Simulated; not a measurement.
# SrC2 after a short run at 600 K: unfolded bands, part 2 of 3

Wanted: the spectral function A(k,E) of SrC2 after a short run at 600 K along the parent's path.

DFT, r2SCAN, plane-wave PAW, default files, scalar-relativistic.

So far. Step 2 (Dynamics at 600 K): Mean square displacement at the end: Sr 0.011 Å², C 0.074 Å².

### 3. Effective bands

The supercell folds the bands of 4 small cells together. Projecting each state on the small cell's wave vectors undoes that and gives the initial-state part of what angle-resolved photoemission maps, without matrix elements.

input.yaml reads:

```yaml
crystal:
  lattice:
    - [-7.0455, 0.0, 0.0]
    - [-2.2746643701, -4.4681, 7.3391832627]
    - [-2.2746643701, 4.4681, 7.3391832627]
  atoms:
    - { symbol: Sr, position: [0.0111073482, 0.4712746488, 0.2841433619] }
    - { symbol: Sr, position: [-0.0065210807, 0.9789432193, 0.7767700148] }
    - { symbol: Sr, position: [0.5019353196, 0.2263716408, 0.5280092049] }
    - { symbol: Sr, position: [0.4919997502, 0.7188164099, 0.0240769302] }
    - { symbol: Sr, position: [-0.0070908835, 0.5281159063, 0.7349677669] }
    - { symbol: Sr, position: [0.0013116966, 0.0352808355, 0.2006950375] }
    - { symbol: Sr, position: [0.5071477756, 0.2821470628, 0.9724159825] }
    - { symbol: Sr, position: [0.5117152646, 0.7853224256, 0.4567270233] }
    - { symbol: C, position: [0.2339431875, 0.5628077933, 0.9554761084] }
    - { symbol: C, position: [0.215505453, 0.1223279925, 0.4542218086] }
    - { symbol: C, position: [0.7242353256, 0.3524805923, 0.1984817842] }
    - { symbol: C, position: [0.7235320019, 0.835194437, 0.6961896115] }
    - { symbol: C, position: [0.7733885063, 0.7897347013, 0.146704934] }
    - { symbol: C, position: [0.7554392808, 0.28396444, 0.6729816276] }
    - { symbol: C, position: [0.2571459016, 0.5552253615, 0.4287815348] }
    - { symbol: C, position: [0.2924390783, 0.0417060626, 0.8942691195] }
    - { symbol: C, position: [0.7666356839, 0.4123063165, 0.0287798444] }
    - { symbol: C, position: [0.7936958209, 0.9240136687, 0.5299039923] }
    - { symbol: C, position: [0.2760810036, 0.1470669093, 0.2916572157] }
    - { symbol: C, position: [0.2705920195, 0.6900947405, 0.7996533209] }
    - { symbol: C, position: [0.2164579043, 0.2045353242, 0.860701804] }
    - { symbol: C, position: [0.2107892541, 0.7227706972, 0.3247542002] }
    - { symbol: C, position: [0.7305788515, 0.9591355159, 0.0659901075] }
    - { symbol: C, position: [0.7290988824, 0.4546316537, 0.5770977109] }
kpoints:
  mp_grid: { grid: [4, 4, 4] }
scf:
  occupations: { method: fermi_dirac, width: 0.05 }
  n_extra_bands: 25
hamiltonian:
  xc: r2scan
  pseudopotentials: { kind: paw }
output:
  forces: true
  stress: true
  dos:
    projected:
      site_lists:
        Sr: [0, 1, 2, 3, 4, 5, 6, 7]
        C: [8, 9, 10, 11, 12, 13, 14, 15, 16, 17, 18, 19, 20, 21, 22, 23]
    de: 0.05
    e_range: [-30, 12]
    method: { smearing: { sigma: 0.1, scheme: gaussian } }
  eigenstates:
    kpoints:
      - [0.0, 0.0, 0.0]
      - [0.0, -0.0720408, 0.0720408]
      - [0.0, -0.1440816, 0.1440816]
      - [0.0, -0.2161224, 0.2161224]
      - [0.0, -0.2881632, 0.2881632]
      - [0.0, -0.360204, 0.360204]
      # [... 32 more points ...]
      - [0.0, 0.334856, -0.334856]
      - [0.0, 0.417428, -0.417428]
    e_range: [-9.0, 4.0]
    unfold: { supercell_matrix: [[-1, -1, 0], [1, -1, 1], [-1, 1, 1]] }
  write_density: true
  write_potential: true
  elf: true
  volumetric_format: npy
```

Command:

```sh
> dft run input.yaml --threads 4 --pin off --max-ram 10240MiB --backend cpu --events-out ev --progress --plain --runs-dir out
```

Numbers of over 12 decimals in the logs are rounded to 6 here.

Output:

```text
[...]
Crystal: 24 atoms, lattice volume = 462.075 Å³
Basis set: ecut = 500 eV, 11711 PW (Γ), exchange–correlation on 216×288×288 points (64 copies of the dense FFT grid, shifted against one another)
Bands: 97, of which v1, the nominal top of the filled ones, is band 72 counted from 1 (71 counted from 0)
Symmetry: 1 space group operations
[...]
k-points: 36 of 64 (time reversal used)
[...]
SCF iter   1: F=—  HF=-32469.011438 eV  |F-HF|=—  |Δ(HF+E_count)|=         —  Δρ=4.46e-3  dr2=6.51e-2  dr2_τ=1.97e0  ethr=1.77e-3  ⟨swp⟩=9.8  Hψ=20424  notcnv=0  defer=262
[...]
SCF iter   9: F=-32469.272521 eV  HF=-32469.272521 eV  |F-HF|=8.05e-9  |Δ(HF+E_count)|=   3.96e-8  Δρ=2.35e-6  dr2=1.31e-8  dr2_τ=1.23e-9  ethr=6.94e-11  ⟨swp⟩=22.7  Hψ=34443  notcnv=0
SCF 1 converged in 9 iterations: F = -32469.272521 eV  dr2 = 1.31e-8
[...]
NSCF: frozen V_eff on 40 k-points
SCF converged after 9 iterations
Free energy (F): -32469.272521 eV
[...]
Internal energy: -32469.272521 eV  (E = F + TS)
E sigma→0 (E₀):  -32469.272521 eV
Fermi energy:    5.550397 eV
[...]
--- Forces (eV/Å), atoms counted from 1 ---
  atom   1  Sr     0.40295381     0.07416788    -0.14280972
  atom   2  Sr    -0.17593638    -0.08215102    -0.37943934
  atom   3  Sr     0.11091250     0.24338464     0.04185829
  atom   4  Sr    -0.29936889    -0.02101203    -0.12307354
  atom   5  Sr    -0.38595558    -0.58455440    -0.34408270
  atom   6  Sr    -0.04985298    -0.34200259     0.47014434
  atom   7  Sr     0.50861532     0.08935197    -0.40535738
  atom   8  Sr     0.24768193     0.02542397     0.31046446
  atom   9  C     -0.36937116    -3.27593843     0.01559232
  atom  10  C     -0.33865629    -2.87829438    -3.39707702
  atom  11  C     -0.08808948    -3.00356903    -2.07470695
  atom  12  C     -1.02728627    -3.55809329    -1.45568028
  atom  13  C      0.15722774    -2.81414521     1.52150095
  atom  14  C     -0.14363746    -4.24894274     1.60426940
  atom  15  C      0.33198423    -3.79731745     1.06581729
  atom  16  C      0.90811805    -3.07895061     3.08854256
  atom  17  C      0.14763506     3.61197476     2.61904865
  atom  18  C      1.25155032     3.61951907     1.50238723
  atom  19  C      0.15595084     3.03636175     3.16645865
  atom  20  C      0.49897926     3.02483281    -0.14914470
  atom  21  C     -0.76653384     2.75579692    -3.13779405
  atom  22  C     -0.81172560     4.11693823    -1.56627739
  atom  23  C     -0.23228943     3.32664595    -1.00183820
  atom  24  C     -0.03290405     3.76058817    -1.22879266
  max |Σ_I F_I| component: 1.50e-5 eV/Å
--- Stress (GPa, compression-positive) ---
        0.366921      -0.124939      -0.132440
       -0.124939      -6.501602       0.021681
       -0.132440       0.021681      -4.476673
  P = ⅓ Tr σ = -3.5371 GPa (-35.371 kbar)
--- Band table (eV; the first three rows and the last of 36) ---
  k-point 0: bands = [... 68 lower, 3.9698, 4.0288, 4.0763, 4.1034, 6.7346, 7.8126, 8.0316, 8.2718, ... 21 higher]
  k-point 1: bands = [... 68 lower, 3.9646, 4.0125, 4.0456, 4.0913, 7.0427, 7.9141, 8.0404, 8.1678, ... 21 higher]
  k-point 2: bands = [... 68 lower, 3.9416, 4.0152, 4.0705, 4.0774, 7.8010, 7.9154, 7.9859, 8.0727, ... 21 higher]
  k-point 35: bands = [... 68 lower, 4.0460, 4.1004, 4.1275, 4.1705, 7.1315, 7.4159, 7.6607, 7.7851, ... 21 higher]
```

The job ended after 2.1 min (4 threads of INTEL XEON PLATINUM 8581C at 2.10GHz (Emerald Rapids), shared host; peak memory 3.6 GiB).

This step gave:

| Quantity | Value |
| --- | --- |
| free energy | -32469.2725 eV |
| Fermi energy | 5.550 eV |
| pressure | -3.537 GPa |
| gap on the k-mesh | 2.537 eV |
| zero of energy | valence-band maximum |
| share of occupied states in no projected shell | 0.0113 of the occupied states in the window |

A(k,E), total over k along the path and E. Zero: valence-band maximum.

Ten even steps from '0' (0.01 eV⁻¹) to '9' (5.33 eV⁻¹), each cell a mean:
```
432325210001345455200014410144
335443200000143222221032242247
331100120000112332224410013320
000000001001100000000000000000
000000000121000000000000000000
000000000000000000000000000000
000000000000000000000000000000
000000000000000000000000000000
000010000000000000000000000000
567644555433455555434455555666
886753333687667877666521136666
411258666544544444554479995542
122211222223332112235531000014
000000000000000000000000000000
222100001223332222222100000012
223332354333222223233455544543
000222100000000000000000011000
000000000000000000000000000000
000000000000000000000000000000
000000000000000000000000000000
000000000000000000000000000000
000000000000000000000000000000
```
Columns: k along the path (Å⁻¹) from 0 to 4.65 (not evenly spaced); rows upwards: E (eV) from -7.35 to 5.05.

Peaks of A(k,E) at the labelled points: for each region the eleven nearest the zero at most, each over 6 % of that point's highest, and the highest may be left out; weight and spread sum the levels within three half widths or 0.3 eV, so near peaks share levels. Peaks of the spectral function, the first 40 of 88 rows:

```tsv
point	weight on	E (eV)	A (1/eV)	weight near the peak	rms spread of levels (eV)
Γ	total	-3.55	1.768	0.505	0.073
Γ	total	-3.19	5.529	0.881	0.026
Γ	total	-1.69	5.961	1.323	0.082
Γ	total	-1.53	2.978	1.525	0.143
Γ	total	-1.17	2.551	1.893	0.122
Γ	total	-0.99	7.686	1.89	0.103
Γ	total	-0.65	6.608	1.843	0.094
Γ	total	-0.57	6.537	2.442	0.144
Γ	total	-0.33	5.352	1.979	0.148
Γ	total	-0.23	3.165	1.182	0.074
Γ	total	3.61	5.072	1.333	0.108
C	total	-3.93	5.066	1.143	0.112
C	total	-3.71	2.302	1.864	0.199
C	total	-3.59	2.513	1.209	0.113
C	total	-3.47	3.805	1.209	0.113
C	total	-1.95	5.713	1.039	0.081
C	total	-1.37	6.746	2.684	0.147
C	total	-1.31	6.744	2.717	0.149
C	total	-1.07	5.026	1.834	0.128
C	total	-0.31	4.892	1.968	0.119
C	total	-0.09	4.323	1.756	0.097
C	total	3.61	5.349	0.866	0.033
C_2	total	-3.93	5.066	1.143	0.112
C_2	total	-3.71	2.302	1.864	0.199
C_2	total	-3.59	2.513	1.209	0.113
C_2	total	-3.47	3.805	1.209	0.113
C_2	total	-1.95	5.713	1.039	0.081
C_2	total	-1.37	6.746	2.684	0.147
C_2	total	-1.31	6.744	2.717	0.149
C_2	total	-1.07	5.026	1.834	0.128
C_2	total	-0.31	4.892	1.968	0.119
C_2	total	-0.09	4.323	1.756	0.097
C_2	total	3.61	5.349	0.866	0.033
Y_2	total	-2.17	5.995	0.927	0
Y_2	total	-1.57	4.915	1.197	0.104
Y_2	total	-1.31	2.222	1.407	0.155
Y_2	total	-1.15	2.246	2.178	0.161
Y_2	total	-0.97	6.893	2.649	0.104
Y_2	total	-0.87	7.921	2.673	0.103
Y_2	total	-0.83	7.754	3.447	0.17
```

Edge weights, by row:

```tsv
state (among the solved points)	E (eV)	k1	k2	k3	weight
valence top	0	0	0.5	0.5	0.599
valence top	0	0.5	0	0.5	0.271
valence top	0	0.75	0.75	0	0.065
valence top	0	0.25	0.25	0	0.065
conduction bottom	2.537	0.5	0.5	0	0.836
conduction bottom	2.537	0.75	0.25	0.5	0.059
conduction bottom	2.537	0.25	0.75	0.5	0.059
conduction bottom	2.537	0	0	0	0.046
```

The DOS has structure finer than the step of the table below, so its rows give means over 1 eV, whole bins alone (the curve runs from -17.8 to 6.93 eV). Peaks (eV: height): total -15.4: 92.4, -12.3: 38.3, -1.1: 34.7, -0.2: 29.1; C 2p -3.5: 9.56, -1.1: 32.9, -0.2: 21.4, 5.5: 9.03; C 2s -12.3: 26.4, -3.5: 11.4, -0.2: 4.97; Sr 5s -12.4: 1.14, -4.0: 1.13, -1.9: 1.96, -0.4: 1.05; Sr 5p -12.3: 2.23, -3.7: 0.377, -1.2: 0.416.

* holds the states left over by the projection beside any projected weight of its own. DOS against E, zero at the valence-band maximum; means over each step; values in states/eV/cell:

```tsv
E (eV)	total	C 2p	C 2s	Sr 5s	Sr 5p	Sr 4d*	Sr 4p
-17	0	0	0	0	0	0	0
-16	21.3	0.378	0.603	0.125	0	0	20.2
-15	26.7	0.464	0.245	0.0594	0	0	25.9
-14	0	0	0	0	0	0	0
-13	0.924	0.193	0.614	0.0726	0.0393	0	0
-12	15.1	3.28	10.4	0.424	0.878	0.00822	0
-11	0	0	0	0	0	0	0
-10	0	0	0	0	0	0	0
-9	0	0	0	0	0	0	0
-8	0	0	0	0	0	0	0
-7	0	0	0	0	0	0	0
-6	0	0	0	0	0	0	0
-5	0	3.7e-5	3.7e-5	9.6e-6	0	0	0
-4	11.4	4.93	5.50	0.685	0.186	0.146	0
-3	4.55	1.94	2.37	0.111	0.0567	0.0740	0
-2	9.61	8.17	0.275	0.945	0.112	0.108	0
-1	25.3	23.2	0.769	0.421	0.315	0.536	0
0	13.1	9.88	2.04	0.481	0.135	0.572	0
1	0	0	0	0	0	0	0
2	0.0132	0.00833	4.5e-5	3.0e-4	1.3e-5	0.00452	0
3	2.96	1.81	0.0169	0.0362	0.00326	1.09	0
4	9.13	5.84	0.0722	0.113	0.0117	3.10	0
5	12.3	8.27	0.117	0.299	0.0243	3.55	0
6	9.54	5.68	0.126	0.397	0.0205	3.32	0
```

Simulated valence spectra by photon energy, shown to 13 eV, since a deeper line would dwarf them at some energies; the 100 % can be that line's tail at the edge; this run's widths, added to any smearing of the DOS itself: Gaussian 0.15 eV, Lorentzian 0.05 eV plus 0.08 an eV of depth. Intensity against binding energy, zero at the valence-band maximum; values in % of the maximum within 13 eV:

```tsv
binding energy (eV)	21.2 eV	150 eV	1486.7 eV	5950 eV	9251.7 eV
-1.0	0.921	1.46	2.36	2.50	2.52
-0.5	1.95	2.73	3.07	3.00	3.03
0.0	39.5	53.9	31.2	20.1	19.8
0.5	70.8	83.8	40.3	26.4	26.7
1.0	96.9	86.2	22.0	12.0	11.8
1.5	64.7	60.5	20.1	16.6	18.6
2.0	29.7	29.5	14.7	17.2	20.7
2.5	4.78	8.02	7.38	6.77	6.99
3.0	6.74	19.3	17.1	12.4	12.0
3.5	28.0	87.4	69.8	45.5	43.5
4.0	18.9	57.8	48.1	34.3	34.0
4.5	3.93	12.2	12.9	10.8	10.8
5.0	1.33	4.53	7.31	7.18	7.19
5.5	0.721	2.87	6.44	6.82	6.85
6.0	0.466	2.30	6.47	7.12	7.15
6.5	0.332	2.10	6.87	7.71	7.74
7.0	0.251	2.09	7.52	8.51	8.55
7.5	0.197	2.22	8.39	9.54	9.58
8.0	0.160	2.46	9.51	10.8	10.9
8.5	0.133	2.84	10.9	12.4	12.5
9.0	0.112	3.43	12.8	14.5	14.5
9.5	0.0958	4.32	15.3	17.1	17.2
10.0	0.0831	5.78	18.7	20.7	20.8
10.5	0.0728	8.40	23.8	25.8	25.8
11.0	0.0643	14.0	32.5	33.7	33.5
11.5	-	28.5	50.3	48.2	47.6
12.0	-	61.4	86.1	75.6	73.9
12.5	-	61.0	97.7	90.8	89.5
```

Maxima picked by a test of local sharpness, so broad peaks and shoulders can be missing; peaks within 0.45 eV of a curve's cut are left out. Valence peaks, by row:

```tsv
photon energy (eV)	binding energy (eV)	height (% of the maximum within 13 eV)	main shell	its share (%)
21.2	3.597	29.21	C 2p	79.99
21.2	1.047	100	C 2p	97.49
21.2	0.3971	75.12	C 2p	92.58
21.2	0.1971	74.9	C 2p	90.75
150	15.45	134.7	Sr 4p	95.19
150	12.25	70.47	C 2s	83.45
150	3.597	90.62	C 2s	76.67
150	1.047	88.67	C 2p	91.01
150	0.1971	100	C 2p	56.26
1487	15.45	1035	Sr 4p	99.5
1487	12.35	100	C 2s	51.01
1487	3.597	72.51	C 2s	85.85
1487	1.097	22.37	C 2p	40.79
1487	0.1971	55.48	C 2s	61.86
5950	15.45	1247	Sr 4p	99.71
5950	3.597	47.8	C 2s	75.59
5950	1.797	20.5	Sr 5s	65.21
5950	0.1971	35.38	C 2s	56.29
9252	15.45	1258	Sr 4p	99.71
9252	3.597	45.93	C 2s	70.37
9252	1.847	24.63	Sr 5s	74.55
9252	0.1971	35.13	C 2s	50.72
```

The intensity has structure finer than the step of the table below, so its rows give means over 1 eV, whole bins alone (the curve runs from -17.8 to 1.43 eV). Peaks (eV: height): C K -3.6: 24.1, -1.1: 100.0; C K, E along x -1.0: 141; C K, E along y -12.3: 15.6, -3.7: 45.3, -0.3: 114; C K, E along z -3.6: 23.7, -1.2: 107.

Shapes are the site's partial DOS without matrix elements, which overweights lines from ligand s bands. Table of intensity by emission energy less the core level's binding energy, zero at the valence-band maximum; means over each step; values in % of the unpolarised maximum:

```tsv
emission energy less the core level's binding energy (eV)	C K	C K, E along x	C K, E along y	C K, E along z
-17	0.429	0.287	0.585	0.416
-16	1.21	0.911	1.52	1.20
-15	1.38	0.941	1.85	1.35
-14	1.11	0.337	2.03	0.959
-13	3.42	0.326	7.23	2.69
-12	5.98	0.462	12.3	5.18
-11	1.65	0.185	3.26	1.50
-10	0.595	0.121	1.13	0.535
-9	0.373	0.120	0.658	0.339
-8	0.329	0.142	0.540	0.305
-7	0.384	0.187	0.605	0.359
-6	0.603	0.279	0.971	0.559
-5	1.79	0.533	3.30	1.53
-4	15.7	2.27	30.7	14.2
-3	10.4	3.42	17.6	10.2
-2	33.4	41.6	21.7	37.0
-1	84.7	111	59.0	84.7
0	39.5	18.3	62.0	38.2
```

Electrostatic potential energy in the ab plane at fractional z = 0.454, with atoms of Sr and C within 0.2 Å of it. With pseudopotentials it is smooth inside the atoms' cores, unlike the true potential.

Values in eV, 13 rows by 16 columns, each cell a mean:
```
 10  10  10  10   9   7   5   3   4   6   8   6  -7  -9   4   9
  9   9   9   9   7   3  -9 -30 -30 -11   2   7   6   5   7   9
  9  10   9   9   7   1 -23 -58 -60 -53 -13   3   8   9   9   9
  9   9   8   8   8   6  -3 -29 -46 -40 -11   3   7   9   9   9
  9   9   6   1   2   7   7   4   1   1   4   7   9   9   9   9
  9   8   0 -37 -46 -12   7   9   9   9   9   9   9   9   9   8
  6   7   6  -9 -25  -8   7   9   9   9   9   8   6   7   6   6
  3   5   8   9   8   7   6   4   5   7   8   9   8   7   5   3
  4   6   7   8   8   5  -2 -15 -19  -6   3   7   9   8   6   5
  8   8   8   8   8   4  -6 -38 -58 -34  -4   5   8   9   8   8
  9   6 -12 -28  -9   5   3  -6 -19 -14  -1   5   8   9  10  10
 10   7 -18 -52 -40   0   8   7   5   5   6   8   9  10  10  10
 10  10   7   0   0   6   9   8   8   8   9   7   4   5   9  10
```
Columns run along a (7.0 Å; values clipped at the 3rd and 97th percentile), rows up along b (8.9 Å). Atoms in or near the plane, at fractional coordinates: Sr at (0.51, 0.79), C at (0.22, 0.12), C at (0.26, 0.56).

ELF in the ab plane at fractional z = 0.454, with atoms of Sr and C within 0.2 Å of it. It is the smooth field of the valence electrons, not physical close to the nuclei.

Values, 13 rows by 16 columns, each cell a mean:
```
0.17 0.04 0.17 0.33 0.33 0.19 0.12 0.16 0.13 0.10 0.43 0.80 0.90 0.94 0.92 0.73
0.15 0.03 0.03 0.03 0.03 0.19 0.65 0.81 0.78 0.59 0.21 0.36 0.75 0.85 0.83 0.59
0.06 0.17 0.31 0.27 0.08 0.26 0.80 0.63 0.24 0.73 0.70 0.14 0.17 0.36 0.32 0.13
0.21 0.46 0.58 0.59 0.43 0.16 0.41 0.77 0.73 0.81 0.67 0.15 0.02 0.03 0.03 0.04
0.29 0.56 0.71 0.75 0.71 0.55 0.22 0.14 0.29 0.26 0.17 0.27 0.38 0.26 0.06 0.05
0.17 0.54 0.70 0.52 0.41 0.68 0.63 0.23 0.04 0.23 0.65 0.85 0.87 0.70 0.26 0.04
0.05 0.26 0.70 0.84 0.84 0.90 0.81 0.38 0.04 0.19 0.58 0.75 0.77 0.56 0.20 0.05
0.13 0.05 0.21 0.61 0.76 0.61 0.31 0.14 0.10 0.05 0.16 0.39 0.46 0.27 0.09 0.12
0.08 0.04 0.05 0.08 0.08 0.09 0.43 0.74 0.76 0.55 0.14 0.06 0.15 0.11 0.04 0.06
0.13 0.36 0.57 0.61 0.37 0.13 0.56 0.85 0.83 0.84 0.53 0.06 0.02 0.03 0.02 0.03
0.46 0.74 0.74 0.61 0.68 0.47 0.21 0.51 0.75 0.72 0.39 0.05 0.02 0.02 0.02 0.08
0.30 0.64 0.61 0.27 0.45 0.68 0.45 0.11 0.09 0.10 0.10 0.24 0.41 0.40 0.20 0.06
0.07 0.30 0.58 0.66 0.68 0.65 0.47 0.17 0.03 0.14 0.52 0.79 0.89 0.90 0.78 0.34
```
Columns run along a (7.0 Å), rows up along b (8.9 Å). Atoms in or near the plane, at fractional coordinates: Sr at (0.51, 0.79), C at (0.22, 0.12), C at (0.26, 0.56).

Valence density in the ab plane at fractional z = 0.454, with atoms of Sr and C within 0.2 Å of it. It is the smooth field of the valence electrons, not physical close to the nuclei.

Values in e/Å³, 13 rows by 16 columns, each cell a mean:
```
0.1 0.0 0.0 0.1 0.1 0.1 0.1 0.1 0.1 0.1 0.1 0.4 0.9 1.1 0.6 0.2
0.1 0.0 0.0 0.0 0.0 0.1 0.6 1.4 1.4 0.7 0.2 0.2 0.3 0.4 0.3 0.1
0.0 0.1 0.1 0.1 0.1 0.2 1.2 2.5 2.0 2.3 0.8 0.1 0.1 0.1 0.1 0.0
0.1 0.1 0.2 0.2 0.2 0.1 0.4 1.4 2.0 1.8 0.7 0.1 0.0 0.0 0.0 0.0
0.1 0.2 0.5 0.8 0.6 0.3 0.1 0.1 0.2 0.3 0.2 0.1 0.1 0.0 0.0 0.0
0.1 0.2 0.6 1.3 1.4 0.8 0.2 0.1 0.0 0.1 0.2 0.3 0.3 0.2 0.1 0.0
0.1 0.1 0.3 0.8 1.4 0.9 0.3 0.1 0.0 0.1 0.1 0.3 0.3 0.2 0.1 0.1
0.1 0.1 0.1 0.2 0.3 0.3 0.2 0.1 0.1 0.1 0.1 0.1 0.1 0.1 0.1 0.1
0.1 0.1 0.0 0.0 0.1 0.1 0.4 0.9 1.0 0.5 0.1 0.1 0.1 0.1 0.1 0.1
0.1 0.1 0.2 0.2 0.1 0.1 0.5 1.6 2.2 1.5 0.4 0.1 0.0 0.0 0.0 0.0
0.1 0.3 0.8 1.1 0.7 0.3 0.2 0.5 1.0 0.8 0.3 0.1 0.0 0.0 0.0 0.0
0.1 0.3 0.9 1.5 1.3 0.6 0.2 0.1 0.1 0.1 0.1 0.1 0.1 0.1 0.0 0.0
0.0 0.1 0.3 0.5 0.6 0.3 0.1 0.1 0.0 0.0 0.1 0.3 0.5 0.5 0.2 0.1
```
Columns run along a (7.0 Å), rows up along b (8.9 Å). Atoms in or near the plane, at fractional coordinates: Sr at (0.51, 0.79), C at (0.22, 0.12), C at (0.26, 0.56).

The spectra weight each projected shell by its atomic cross section (Dirac–Hartree–Slater) and angular factor, for unpolarised light with the analyser at 45° from the beam. Broadening, on top of any smearing of the DOS itself: a Gaussian of 0.15 eV and a Lorentzian of 0.05 eV plus 0.08 times the binding energy (full widths), Fermi edge at 77 K. Curves are cut 10 eV under the photon energy, above any shell that the free atom's threshold puts out of reach, or at the lower edge of the window: 11.2 eV at 21.2 eV, 17.8 eV at 150 eV, 17.8 eV at 1486.7 eV, 17.8 eV at 5950 eV and 17.8 eV at 9251.7 eV. A star in tables and legends marks shells that hold the states left over by the projection (1.1 % of the filled ones), a stand-in for orbitals that the files don't project on. Dipole terms alone, which is rough above 3 keV; no background, satellites or final-state effects.

How the area divides among the shells (%):

```tsv
shell	21.2 eV	150 eV	1486.7 eV	5950 eV	9251.7 eV
C 2s	4.1	32.4	7.6	3.8	3.4
C 2p	93.1	23.6	0.7	0.1	0.1
Sr 5s	0.1	0.4	0.6	1.1	1.5
Sr 4p	0.0	42.8	90.5	94.7	94.8
Sr 4d*	2.8	0.8	0.4	0.1	0.1
```

Cross sections used, in Mb an electron:

```tsv
shell	21.2 eV	150 eV	1486.7 eV	5950 eV	9251.7 eV
C 2s	0.58	0.084	3.1e-4	5.1e-6	1.3e-6
C 2p	2.7	0.024	9.8e-6	4.0e-8	6.5e-9
Sr 5s	0.031	0.0066	1.6e-4	1.0e-5	3.8e-6
Sr 4p	-	0.046	0.0018	5.6e-5	1.5e-5
Sr 4d*	2.5	0.028	2.4e-4	1.8e-6	3.2e-7
```

(Part 2 of 3 ends here.)

[Logs are printed without paths, hosts, clocks, repeated set-up lines and the standing remarks that a program may print on its own settings, such as how far it seeks lower states.]

[Hosts, paths, dates, database ids (printed as entryN), source tags and the programs' standing remarks are cut or masked in the printed files.]

[Maps of the electrostatic potential energy from the program leave out the sawtooth potential of an applied field or a dipole correction, so their vacuum need not be flat; work functions include it.]
